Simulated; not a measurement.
**LiTaO3 (R3c): H_i (bond centre, by O), q = +1**

Aim: the structure, spin and electronic states of H_i (bond centre, by O) in LiTaO3 (R3c) with charge +1. The model is a cell of 80 host atoms with 1 H put in.

Program: an electronic-structure code. Level of theory: plane-wave PAW DFT, PBEsol; relaxation and single points of a defect supercell at fixed charge in a uniform background. Results are calculated unless marked as measured.

## (1) The structure

The cell holds 81 atoms: 16 Li, 16 Ta, 48 O and 1 H. Cell: a = 10.934 Å, b = 10.934 Å, c = 10.934 Å, α = 56.1°, β = 56.1°, γ = 56.1°. It derives from LiTaO3 (space group R3c). Nearest the centre at fractional (0.592, 0.431, 0.528): H81 at 0.00 Å, O56 at 0.96 Å, Ta3 at 0.96 Å, O68 at 2.24 Å, O37 at 2.25 Å, O15 at 2.26 Å, O49 at 2.28 Å, Li51 at 2.51 Å. The cell carries charge +1.

Screening for the image-charge correction: ε∞ = (5.06, 5.06, 5.17), ε0 = (42.66, 42.66, 37.55), from a response run on this crystal (DFPT, PBEsol) at that run's own cell.

The cell's shortest repeat is 10.3 Å.

## (2) Geometry, PBEsol

Each atom starts 0.05 Å or so off its site in a random direction. Forces are taken at one point at (¼, ¼, ¼). The cell holds 1 electron fewer than the neutral one, with a uniform background that keeps it neutral on the whole.

File qp1.relax/input.yaml:

```yaml
crystal:
  lattice:
    - [5.13920616, 2.96712202, 9.18299694]
    - [-5.13920616, 2.96712202, 9.18299694]
    - [0.0, -5.93424415, 9.18299691]
  atoms:
    - { symbol: Li, position: [0.14120164, 0.14120164, 0.14120164] }
    - { symbol: Li, position: [0.39120164, 0.39120164, 0.39120164] }
    - { symbol: Ta, position: [0.49959563, 0.49959563, 0.49959563] }
    - { symbol: Ta, position: [0.24959563, 0.24959563, 0.24959563] }
    - { symbol: O, position: [0.43227095, 0.30853345, 0.11249782] }
    - { symbol: O, position: [0.18227095, 0.36249782, 0.05853345] }
    - { symbol: O, position: [0.36249782, 0.05853345, 0.18227095] }
    - { symbol: O, position: [0.05853345, 0.18227095, 0.36249782] }
    - { symbol: O, position: [0.11249782, 0.43227095, 0.30853345] }
    - { symbol: O, position: [0.30853345, 0.11249782, 0.43227095] }
    - { symbol: Li, position: [0.14120164, 0.14120164, 0.64120164] }
    - { symbol: Li, position: [0.39120164, 0.39120164, 0.89120164] }
    - { symbol: Ta, position: [0.49959563, 0.49959563, 0.99959563] }
    - { symbol: Ta, position: [0.24959563, 0.24959563, 0.74959563] }
    - { symbol: O, position: [0.43227095, 0.30853345, 0.61249782] }
    - { symbol: O, position: [0.18227095, 0.36249782, 0.55853345] }
    - { symbol: O, position: [0.36249782, 0.05853345, 0.68227095] }
    - { symbol: O, position: [0.05853345, 0.18227095, 0.86249782] }
    - { symbol: O, position: [0.11249782, 0.43227095, 0.80853345] }
    - { symbol: O, position: [0.30853345, 0.11249782, 0.93227095] }
    - { symbol: Li, position: [0.14120164, 0.64120164, 0.14120164] }
    - { symbol: Li, position: [0.39120164, 0.89120164, 0.39120164] }
    - { symbol: Ta, position: [0.49959563, 0.99959563, 0.49959563] }
    - { symbol: Ta, position: [0.24959563, 0.74959563, 0.24959563] }
    - { symbol: O, position: [0.43227095, 0.80853345, 0.11249782] }
    - { symbol: O, position: [0.18227095, 0.86249782, 0.05853345] }
    - { symbol: O, position: [0.36249782, 0.55853345, 0.18227095] }
    - { symbol: O, position: [0.05853345, 0.68227095, 0.36249782] }
    - { symbol: O, position: [0.11249782, 0.93227095, 0.30853345] }
    - { symbol: O, position: [0.30853345, 0.61249782, 0.43227095] }
    - { symbol: Li, position: [0.14120164, 0.64120164, 0.64120164] }
    - { symbol: Li, position: [0.39120164, 0.89120164, 0.89120164] }
    - { symbol: Ta, position: [0.49959563, 0.99959563, 0.99959563] }
    - { symbol: Ta, position: [0.24959563, 0.74959563, 0.74959563] }
    - { symbol: O, position: [0.43227095, 0.80853345, 0.61249782] }
    - { symbol: O, position: [0.18227095, 0.86249782, 0.55853345] }
    - { symbol: O, position: [0.36249782, 0.55853345, 0.68227095] }
    - { symbol: O, position: [0.05853345, 0.68227095, 0.86249782] }
    - { symbol: O, position: [0.11249782, 0.93227095, 0.80853345] }
    - { symbol: O, position: [0.30853345, 0.61249782, 0.93227095] }
    - { symbol: Li, position: [0.64120164, 0.14120164, 0.14120164] }
    - { symbol: Li, position: [0.89120164, 0.39120164, 0.39120164] }
    - { symbol: Ta, position: [0.99959563, 0.49959563, 0.49959563] }
    - { symbol: Ta, position: [0.74959563, 0.24959563, 0.24959563] }
    - { symbol: O, position: [0.93227095, 0.30853345, 0.11249782] }
    - { symbol: O, position: [0.68227095, 0.36249782, 0.05853345] }
    - { symbol: O, position: [0.86249782, 0.05853345, 0.18227095] }
    - { symbol: O, position: [0.55853345, 0.18227095, 0.36249782] }
    - { symbol: O, position: [0.61249782, 0.43227095, 0.30853345] }
    - { symbol: O, position: [0.80853345, 0.11249782, 0.43227095] }
    - { symbol: Li, position: [0.64120164, 0.14120164, 0.64120164] }
    - { symbol: Li, position: [0.89120164, 0.39120164, 0.89120164] }
    - { symbol: Ta, position: [0.99959563, 0.49959563, 0.99959563] }
    - { symbol: Ta, position: [0.74959563, 0.24959563, 0.74959563] }
    - { symbol: O, position: [0.93227095, 0.30853345, 0.61249782] }
    - { symbol: O, position: [0.68227095, 0.36249782, 0.55853345] }
    - { symbol: O, position: [0.86249782, 0.05853345, 0.68227095] }
    - { symbol: O, position: [0.55853345, 0.18227095, 0.86249782] }
    - { symbol: O, position: [0.61249782, 0.43227095, 0.80853345] }
    - { symbol: O, position: [0.80853345, 0.11249782, 0.93227095] }
    - { symbol: Li, position: [0.64120164, 0.64120164, 0.14120164] }
    - { symbol: Li, position: [0.89120164, 0.89120164, 0.39120164] }
    - { symbol: Ta, position: [0.99959563, 0.99959563, 0.49959563] }
    - { symbol: Ta, position: [0.74959563, 0.74959563, 0.24959563] }
    - { symbol: O, position: [0.93227095, 0.80853345, 0.11249782] }
    - { symbol: O, position: [0.68227095, 0.86249782, 0.05853345] }
    - { symbol: O, position: [0.86249782, 0.55853345, 0.18227095] }
    - { symbol: O, position: [0.55853345, 0.68227095, 0.36249782] }
    - { symbol: O, position: [0.61249782, 0.93227095, 0.30853345] }
    - { symbol: O, position: [0.80853345, 0.61249782, 0.43227095] }
    - { symbol: Li, position: [0.64120164, 0.64120164, 0.64120164] }
    - { symbol: Li, position: [0.89120164, 0.89120164, 0.89120164] }
    - { symbol: Ta, position: [0.99959563, 0.99959563, 0.99959563] }
    - { symbol: Ta, position: [0.74959563, 0.74959563, 0.74959563] }
    - { symbol: O, position: [0.93227095, 0.80853345, 0.61249782] }
    - { symbol: O, position: [0.68227095, 0.86249782, 0.55853345] }
    - { symbol: O, position: [0.86249782, 0.55853345, 0.68227095] }
    - { symbol: O, position: [0.55853345, 0.68227095, 0.86249782] }
    - { symbol: O, position: [0.61249782, 0.93227095, 0.80853345] }
    - { symbol: O, position: [0.80853345, 0.61249782, 0.93227095] }
    - { symbol: H, position: [0.591548, 0.430982, 0.528446] }
  host:
    repeats: [2, 2, 2]
    atoms:
      - { symbol: Li, position: [0.28240328, 0.28240328, 0.28240328] }
      - { symbol: Li, position: [0.78240328, 0.78240328, 0.78240328] }
      # ... 8 more atoms of the perfect host
total_charge: 1
basis:
  ecutwfc: 420
  xc_grid: 2
hamiltonian:
  xc: pbesol
kpoints:
  mp_grid: { grid: [1, 1, 1], shift: [0.25, 0.25, 0.25] }
scf:
  occupations: { method: fixed }
  max_iter: 80
output:
  forces: true
  charged_corrections:
    epsilon: [5.06, 5.06, 5.17]
    static_epsilon: [42.66, 42.66, 37.55]
    defect_position: [0.591548, 0.430982, 0.528446]
relax:
  f_tol: 0.02
  max_steps: 80
  random_displacement: { amplitude: 0.05, seed: 4004 }
checkpoint:
  write: "../qp1.relax.run"
  compress: false
  write_wavefunctions: true
  write_every: 100000
```

Launch:

```
> dft run input.yaml --threads 4 --pin off --max-ram 7536MiB --backend cpu --events-out ev --progress --plain --runs-dir out
```

Numbers of over 12 decimals in the logs are rounded to 6 here.

The log of the run:

```text
[... repeated set-up lines and file paths are left out, and long positions are rounded to six places ...]
Engine: dft, aarch64-unknown-linux-gnu
Pseudopotentials: kind: paw
Pseudopotential: Li, paw, valence charge 3, recommended cutoff 420 eV (normal), Li.paw
Pseudopotential: Ta, paw, valence charge 13, recommended cutoff 420 eV (normal), Ta.paw
Pseudopotential: O, paw, valence charge 6, recommended cutoff 420 eV (normal), O.paw
Pseudopotential: H, paw, valence charge 1, recommended cutoff 420 eV (normal), H.paw
Functional definition: PBEsol
  exchange = pbesol_x
  correlation = pbesol_c
Crystal: 81 atoms, lattice volume = 840.170 Å³
Basis set: ecut = 420 eV, 16399 PW (Γ), exchange–correlation on 150×150×150 points (8 copies of the dense FFT grid, shifted against one another)
Bands: 353, of which v1, the nominal top of the filled ones, is band 272 counted from 1 (271 counted from 0)
Symmetry: 1 space group operations
k-points: 1
Non-local potential: Li, projectors of the file, l = 0: 3, l = 1: 2, l = 2: 1
Non-local potential: Ta, projectors of the file, l = 0: 3, l = 1: 2, l = 2: 2, l = 3: 1
Non-local potential: O, projectors of the file, l = 0: 2, l = 1: 2, l = 2: 1
Non-local potential: H, projectors of the file, l = 0: 2, l = 1: 1
PAW form: soft (Blöchl's): semilocal exchange-correlation on the pseudo side does not see the compensation charge
PAW frozen core: Ta, regenerated for the run's functional, and the local potential with it (the file was generated under x = pbe(κ = 0.804, μ = 0.219515), c = pbe(β = 0.066725))
PAW frozen core: O, regenerated for the run's functional, and the local potential with it (the file was generated under x = pbe(κ = 0.804, μ = 0.219515), c = pbe(β = 0.066725))
PAW one-centre angular grid: Li, 110 points (default); XC on 64 Gauss nodes
PAW one-centre angular grid: Ta, 590 points (default); XC on 64 Gauss nodes
PAW one-centre angular grid: O, 110 points (default); XC on 64 Gauss nodes
PAW one-centre angular grid: H, 110 points (default); XC on 64 Gauss nodes
Initial density: superposition of atomic densities (neutral atoms scaled as one to the charged cell's electrons: chi_scale 0, normalization atom), corrected by the library's trained network
Initial wavefunctions: pseudopotential atomic-orbital guess
Functional: x = pbesol(κ = 0.804, μ = 0.123457), c = pbesol(β = 0.046)
SCF iter   1: F=—  HF=-187178.915162 eV  |F-HF|=—  |Δ(HF+E_count)|=         —  Δρ=1.71e-2  dr2=2.79e0  ethr=1.77e-3  ⟨swp⟩=5.0  Hψ=1074  notcnv=0  defer=79
preconditioner: auto → Resta (q_TF=auto, 2.538 Å⁻¹)  ε∞=5.1  [insulator: Δε(μ)=2.957 eV  Ē_g=12.450 eV  n_scr=222 (ndim 8)  ℏωp=25.1 eV  f_vac=0.019  ε∞_Penn≈5.1]
SCF iter   2: F=—  HF=-187178.308283 eV  |F-HF|=—  |Δ(HF+E_count)|=   6.07e-1  Δρ=5.58e-3  dr2=2.70e-1  ethr=5.13e-4  ⟨swp⟩=3.0  Hψ=559  notcnv=0  defer=79
SCF iter   3: F=—  HF=-187178.259478 eV  |F-HF|=—  |Δ(HF+E_count)|=   4.88e-2  Δρ=2.54e-3  dr2=6.67e-2  ethr=4.97e-5  ⟨swp⟩=3.0  Hψ=476  notcnv=0  defer=79
SCF iter   4: F=—  HF=-187178.246492 eV  |F-HF|=—  |Δ(HF+E_count)|=   1.30e-2  Δρ=1.23e-3  dr2=2.00e-2  ethr=1.23e-5  ⟨swp⟩=3.0  Hψ=607  notcnv=0  defer=79
SCF iter   5: F=—  HF=-187178.242315 eV  |F-HF|=—  |Δ(HF+E_count)|=   4.18e-3  Δρ=4.91e-4  dr2=3.03e-3  ethr=3.68e-6  ⟨swp⟩=3.0  Hψ=476  notcnv=0  defer=79
SCF iter   6: F=—  HF=-187178.241764 eV  |F-HF|=—  |Δ(HF+E_count)|=   5.51e-4  Δρ=1.42e-4  dr2=2.24e-4  ethr=5.58e-7  ⟨swp⟩=2.0  Hψ=546  notcnv=0  defer=79
SCF iter   7: F=—  HF=-187178.241765 eV  |F-HF|=—  |Δ(HF+E_count)|=   1.18e-6  Δρ=6.53e-5  dr2=3.40e-5  ethr=4.12e-8  ⟨swp⟩=2.0  Hψ=534  notcnv=0  defer=79
SCF iter   8: F=-187178.241761 eV  HF=-187178.241764 eV  |F-HF|=2.89e-6  |Δ(HF+E_count)|=   7.87e-7  Δρ=2.84e-5  dr2=7.06e-6  ethr=1.84e-9  ⟨swp⟩=4.0  Hψ=1092  notcnv=0
SCF 1 converged in 8 iterations: F = -187178.241761 eV  dr2 = 7.06e-6
  greatest PAW one-centre occupation: 1.000 electrons in one spin orbital (limit 2), on the Ta atom at site 52 (counted from 0), in its partial waves of l = 0
relax step   1: F+E_penalty+E_count = -187178.24176136 eV  Δ(F+E_penalty+E_count) = +0.000e0 eV  max|allowed force component| = 5.002e1 eV/Å  Δτ_max = 0.0000 Å  (8 SCF iters, dr2 threshold 1.00e-5 eV, accepted)
[... the SCF cycles and remarks between the steps are left out from here to the last step ...]
relax step   2: F+E_penalty+E_count = -187190.40458712 eV  Δ(F+E_penalty+E_count) = -1.216e1 eV  max|allowed force component| = 1.271e1 eV/Å  Δτ_max = 0.1980 Å  (7 SCF iters, dr2 threshold 1.00e-4 eV, accepted)
relax step   3: F+E_penalty+E_count = -187192.89153613 eV  Δ(F+E_penalty+E_count) = -2.487e0 eV  max|allowed force component| = 5.136e0 eV/Å  Δτ_max = 0.1645 Å  (6 SCF iters, dr2 threshold 1.00e-4 eV, accepted)
relax step   4: F+E_penalty+E_count = -187194.03763605 eV  Δ(F+E_penalty+E_count) = -1.146e0 eV  max|allowed force component| = 8.120e-1 eV/Å  Δτ_max = 0.1949 Å  (6 SCF iters, dr2 threshold 1.00e-4 eV, accepted)
relax step   5: F+E_penalty+E_count = -187194.31244521 eV  Δ(F+E_penalty+E_count) = -2.748e-1 eV  max|allowed force component| = 9.186e-1 eV/Å  Δτ_max = 0.1954 Å  (6 SCF iters, dr2 threshold 4.12e-5 eV, accepted)
relax step   6: F+E_penalty+E_count = -187194.52195697 eV  Δ(F+E_penalty+E_count) = -2.095e-1 eV  max|allowed force component| = 1.429e0 eV/Å  Δτ_max = 0.2000 Å  (6 SCF iters, dr2 threshold 5.27e-5 eV, accepted)
relax step   7: F+E_penalty+E_count = -187194.80023846 eV  Δ(F+E_penalty+E_count) = -2.783e-1 eV  max|allowed force component| = 1.980e0 eV/Å  Δτ_max = 0.1949 Å  (6 SCF iters, dr2 threshold 1.00e-4 eV, accepted)
relax step   8: F+E_penalty+E_count = -187195.14921647 eV  Δ(F+E_penalty+E_count) = -3.490e-1 eV  max|allowed force component| = 2.392e0 eV/Å  Δτ_max = 0.1955 Å  (6 SCF iters, dr2 threshold 1.00e-4 eV, accepted)
relax step   9: F+E_penalty+E_count = -187195.49620958 eV  Δ(F+E_penalty+E_count) = -3.470e-1 eV  max|allowed force component| = 1.986e0 eV/Å  Δτ_max = 0.2000 Å  (6 SCF iters, dr2 threshold 1.00e-4 eV, accepted)
relax step  10: F+E_penalty+E_count = -187195.84190821 eV  Δ(F+E_penalty+E_count) = -3.457e-1 eV  max|allowed force component| = 1.131e0 eV/Å  Δτ_max = 0.1940 Å  (6 SCF iters, dr2 threshold 1.00e-4 eV, accepted)
relax step  11: F+E_penalty+E_count = -187196.08748567 eV  Δ(F+E_penalty+E_count) = -2.456e-1 eV  max|allowed force component| = 5.318e-1 eV/Å  Δτ_max = 0.2000 Å  (6 SCF iters, dr2 threshold 1.00e-4 eV, accepted)
relax step  12: F+E_penalty+E_count = -187196.18766124 eV  Δ(F+E_penalty+E_count) = -1.002e-1 eV  max|allowed force component| = 4.820e-1 eV/Å  Δτ_max = 0.1824 Å  (6 SCF iters, dr2 threshold 6.25e-5 eV, accepted)
relax step  13: F+E_penalty+E_count = -187196.19910590 eV  Δ(F+E_penalty+E_count) = -1.144e-2 eV  max|allowed force component| = 2.705e-1 eV/Å  Δτ_max = 0.1170 Å  (6 SCF iters, dr2 threshold 5.14e-5 eV, accepted)
relax step  14: F+E_penalty+E_count = -187196.22219146 eV  Δ(F+E_penalty+E_count) = -2.309e-2 eV  max|allowed force component| = 1.568e-1 eV/Å  Δτ_max = 0.0463 Å  (5 SCF iters, dr2 threshold 2.30e-5 eV, accepted)
relax step  15: F+E_penalty+E_count = -187196.22012687 eV  Δ(F+E_penalty+E_count) = +2.065e-3 eV  max|allowed force component| = 9.653e-2 eV/Å  Δτ_max = 0.0962 Å  (6 SCF iters, dr2 threshold 7.74e-6 eV, rejected (line search))
relax step  16: F+E_penalty+E_count = -187196.22609090 eV  Δ(F+E_penalty+E_count) = -3.899e-3 eV  max|allowed force component| = 2.739e-2 eV/Å  Δτ_max = 0.0184 Å  (8 SCF iters, accepted)
SCF iter   1: F=—  HF=-187196.226511 eV  |F-HF|=—  |Δ(HF+E_count)|=         —  Δρ=2.86e-4  dr2=4.07e-4  ethr=7.04e-7  ⟨swp⟩=4.0  Hψ=632  notcnv=0  defer=79
SCF iter   2: F=—  HF=-187196.226450 eV  |F-HF|=—  |Δ(HF+E_count)|=   6.13e-5  Δρ=1.52e-4  dr2=1.02e-4  ethr=7.48e-8  ⟨swp⟩=2.0  Hψ=469  notcnv=0  defer=76
SCF iter   3: F=—  HF=-187196.226450 eV  |F-HF|=—  |Δ(HF+E_count)|=   2.38e-7  Δρ=6.89e-5  dr2=3.74e-5  ethr=1.87e-8  ⟨swp⟩=2.0  Hψ=517  notcnv=0  defer=76
SCF iter   4: F=—  HF=-187196.226528 eV  |F-HF|=—  |Δ(HF+E_count)|=   7.83e-5  Δρ=1.37e-5  dr2=1.63e-6  ethr=6.88e-9  ⟨swp⟩=2.0  Hψ=430  notcnv=0  defer=76
SCF iter   5: F=—  HF=-187196.226528 eV  |F-HF|=—  |Δ(HF+E_count)|=   2.06e-8  Δρ=5.33e-6  dr2=2.18e-7  ethr=3.00e-10  ⟨swp⟩=2.0  Hψ=532  notcnv=0  defer=76
SCF iter   6: F=-187196.226528 eV  HF=-187196.226528 eV  |F-HF|=6.01e-8  |Δ(HF+E_count)|=   2.07e-8  Δρ=3.44e-6  dr2=8.61e-8  ethr=1.84e-11  ⟨swp⟩=5.0  Hψ=1048  notcnv=0
SCF 17 converged in 6 iterations: F = -187196.226528 eV  dr2 = 8.61e-8
relax step  17: F+E_penalty+E_count = -187196.22652800 eV  Δ(F+E_penalty+E_count) = -4.371e-4 eV  max|allowed force component| = 1.043e-2 eV/Å  Δτ_max = 0.0074 Å  (6 SCF iters, accepted)
NSCF: frozen V_eff on 1 k-points
the band table was solved once a step of the walk had ended and its energy, with any forces and stress, was formed, with the checks that follow a solve (1509 applications of the Hamiltonian). They found nothing against the state; [...]
SCF converged after 6 iterations
Free energy (F): -187196.226528 eV
Harris-Foulkes:  -187196.226528 eV  (|F-HF|=6.01e-8)
Internal energy: -187196.226528 eV  (E = F + TS)
E sigma→0 (E₀):  -187196.226528 eV
Fermi energy:    7.667777 eV
--- Per-component energies (eV) ---
  E_band       = -4715.084172
  E_kinetic    = 14574.835426
  E_local      = -31731.840478  (includes V_loc(G=0)·N_el)
  E_nonlocal   = 2061.971581
  E_hartree    = 11047.701089
  E_xc         = -7133.755763
  E_vxc        = -7961.994168  (∫ρ·V_xc dr)
  E_paw        = -139995.767930  (= ΣΔE_a)
  E_vpaw       = -3753.580198  (= ΣTr[D̂ρ^β])
  E_aug_tail   = 0.119838  (compensation charges beyond the density's cutoff)
  E_ewald      = -36024.602455
  E_core_change = 5.112163  (= ΣΔE_core)
  E_smearing   = -0.000000  (= −TS)
  E_closure    = -0.000000  (closes the sum)
  E_deformation_potential = 18.199990  (in the stress; not in F)
  Σ components = -187196.226528   (vs F -187196.226528, Δ=0.00e0)
--- Forces (eV/Å), atoms counted from 1 ---
  atom   1  Li     0.00109043    -0.00045134     0.00089259
  atom   2  Li    -0.00018892     0.00050831    -0.00086065
  atom   3  Ta     0.00565853     0.00584615    -0.00089745
  [... 11 atoms left out ...]
  atom  15  O     -0.00159303     0.00144159     0.00312498
  [... 21 atoms left out ...]
  atom  37  O     -0.00073699    -0.00150654    -0.00036430
  [... 4 atoms left out ...]
  atom  42  Li    -0.00216435    -0.00397568     0.00148269
  [... 6 atoms left out ...]
  atom  49  O     -0.00309605    -0.00370099    -0.00016119
  [... 1 atom left out ...]
  atom  51  Li     0.00347995    -0.00098525     0.00076770
  [... 2 atoms left out ...]
  atom  54  Ta     0.00117675     0.00092524    -0.00024172
  [... 1 atom left out ...]
  atom  56  O     -0.00786905    -0.00559842    -0.00928647
  [... 11 atoms left out ...]
  atom  68  O     -0.00277380    -0.00242447    -0.00193262
  [... 12 atoms left out ...]
  atom  81  H      0.00101681     0.00324668     0.00424077
  max |Σ_I F_I| component: 5.34e-5 eV/Å
--- Charged-cell corrections in eV (Makov–Payne, q = +1.000 e, ε = [42.660, 42.660, 37.550]) ---
  F (periodic)     = -187196.226528  (uncorrected; the corrections below are reported, never added to it)
  E_corr1          = +0.053693  (monopole, q²α_M/2ε̄L, of the cell on which ε is isotropic)
  F Makov-Payne    = -187196.172835  (F + E_corr1; no measured alignment; for a localised charge, not one spread in a band: unchecked)
  no potential alignment in this run, which stands beside a crystal: run the host's input off dft write-host-input, and read the two finished runs by dft place-levels (neither reads a slab, a wire or a sheet, whose cell leaves a vacuum)
--- Band table (eV) ---
  k-point 0: bands = ["-59.2678", "-59.2330", "-59.1941", "-59.1868", [... 345 left out ...] "18.0504", "18.0870", "18.1354", "18.1718"]
--- Relaxed structure (17 steps of the walk, 16 accepted, 0 SCFs on fresh bases) ---
  F+E_penalty+E_count = -187196.22652800 eV   max|allowed force component| = 1.043e-2 eV/Å
  atoms:
    - { symbol: Li, position: [0.139485, 0.141174, 0.142186] }
    - { symbol: Li, position: [0.388839, 0.386166, 0.385455] }
    - { symbol: Ta, position: [0.480781, 0.511067, 0.495334] }
    [... 11 atoms left out ...]
    - { symbol: O, position: [0.436060, 0.306515, 0.614968] }
    [... 21 atoms left out ...]
    - { symbol: O, position: [0.358497, 0.559515, 0.682656] }
    [... 4 atoms left out ...]
    - { symbol: Li, position: [0.910624, 0.384276, 0.369063] }
    [... 6 atoms left out ...]
    - { symbol: O, position: [0.608269, 0.431953, 0.310945] }
    [... 1 atom left out ...]
    - { symbol: Li, position: [0.639404, 0.129872, 0.643857] }
    [... 2 atoms left out ...]
    - { symbol: Ta, position: [0.750861, 0.243157, 0.758385] }
    [... 1 atom left out ...]
    - { symbol: O, position: [0.686784, 0.390373, 0.547184] }
    [... 11 atoms left out ...]
    - { symbol: O, position: [0.554095, 0.683047, 0.361127] }
    [... 12 atoms left out ...]
    - { symbol: H, position: [0.713129, 0.483668, 0.514255] }
```

It took 4.2 min on 4 threads of Arm Neoverse V1, shared host; peak memory 2 GiB.

(Part 1 of 2 ends here.)

[Logs are printed without paths, hosts, clocks, repeated set-up lines and the standing remarks that a program may print on its own settings, such as how far it seeks lower states.]

[Hosts, paths, dates, database ids (printed as entryN), source tags and the programs' standing remarks are cut or masked in the printed files.]

[A defect's name tells the site on which it was built; relaxed atoms can leave that site.]

[For some hosts the program warned that the k-mesh of the response run may be too coarse for force constants and the static dielectric constant; such warnings are not shown here.]
